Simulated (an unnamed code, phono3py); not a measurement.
# Calculated records

```
Scattering channels in MgO (Periclase, Fm-3m), one at a time
1.0
     0.00000    2.08032    2.08032
     2.08032    0.00000    2.08032
     2.08032    2.08032    0.00000
Mg O
1 1
Direct
  0.00000 0.00000 0.00000
  0.50000 0.50000 0.50000
# method: DFT LDA, scalar-relativistic, plane waves, PAW; PAW set soft_1; phono3py on the unnamed code's force constants (and 1 further level or step)
# program: the unnamed code and phono3py 4.10.0
# settings of one run: third order supercell 4×4×4, 4×4×4 supercell, pair cutoff 5.246 Å, dipole term on, q-mesh of the transport sums 25×25×25, isotopes natural, solver RTA, delta function tetrahedron
# notes: The database entry behind the starting cell differs from later determinations by our own check (about 0.1 % long). The last step of the mesh series (17 to 23) moves κ at 300 K by +1.6 %, while the coarsest mesh gives 104 % of the densest value. A measured thermal conductivity near room temperature is 60 W/m/K (arXiv:1611.05714); the calculated 69.1 W/m/K differs by +15 %. Four-phonon, defect and boundary scattering, which are left out, would lower the calculated value; thermal expansion is left out too.
# κ at 300 K, RTA, natural isotopes, mesh 25×25×25: 62.4 W/m/K
# κ at 300 K, RTA, pure, mesh 25×25×25: 75.2 W/m/K
# κ at 300 K, LBTE, mesh 19×19×19: 69.1 W/m/K
```

Measured cost of this study's runs, whether or not they are used above (LDA, MgO, 2 atoms in the unit cell, supercell 4×4×4, third-order supercell 4×4×4), on shared hosts:

| program | run | k-mesh | cutoff | dense mesh | hardware | runs | wall time |
| --- | --- | --- | --- | --- | --- | --- | --- |
| phono3py | three-phonon scattering from given force constants | – | – | 25×25×25 | 8 threads of Intel Xeon 6975P-C (Granite Rapids) | 2 | 6.3 to 6.5 min each |
| phono3py | three-phonon scattering from given force constants (altered settings) | – | – | 5×5×5 | 8 threads of Intel Xeon 6975P-C (Granite Rapids) | 1 | 1.1 s |
| phono3py | three-phonon scattering from given force constants (altered settings) | – | – | 9×9×9 | 8 threads of Intel Xeon 6975P-C (Granite Rapids) | 1 | 2.6 s |
| phono3py | three-phonon scattering from given force constants (altered settings) | – | – | 13×13×13 | 8 threads of Intel Xeon 6975P-C (Granite Rapids) | 1 | 9.7 s |
| phono3py | three-phonon scattering from given force constants | – | – | 17×17×17 | 8 threads of Intel Xeon 6975P-C (Granite Rapids) | 1 | 40 s |
| phono3py | three-phonon scattering from given force constants | – | – | 23×23×23 | 8 threads of Intel Xeon 6975P-C (Granite Rapids) | 1 | 4.4 min |
| phono3py | three-phonon scattering from given force constants | – | – | 19×19×19 | 8 threads of Intel Xeon 6975P-C (Granite Rapids) | 1 | 5.3 min |
| phono3py | three-phonon scattering from given force constants | – | – | 29×29×29 | 8 threads of Intel Xeon 6975P-C (Granite Rapids) | 1 | 1.2 s |
| phono3py | three-phonon scattering from given force constants (altered settings) | – | – | – | 8 threads of Intel Xeon 6975P-C (Granite Rapids) | 1 | 9.1 s |
| unnamed code | finite-displacement phonons and thermal conductivity | 8×8×8 | 420 eV | 25×25×25 | 1 × NVIDIA GB200 (shared by up to 2 runs) with 18 threads of Arm Neoverse V2 | 1 | 4.1 min |

Each time is that of one step. Some steps read the files of earlier runs, which need not all be listed here.

[Logs are printed without paths, hosts, clocks, repeated set-up lines and the standing remarks that a program may print on its own settings, such as how far it seeks lower states.]

[Hosts, paths, dates, database ids (printed as entryN), source tags and the programs' standing remarks are cut or masked in the printed files.]

[A step with changed settings may run another functional than the one named; its input shows which.]
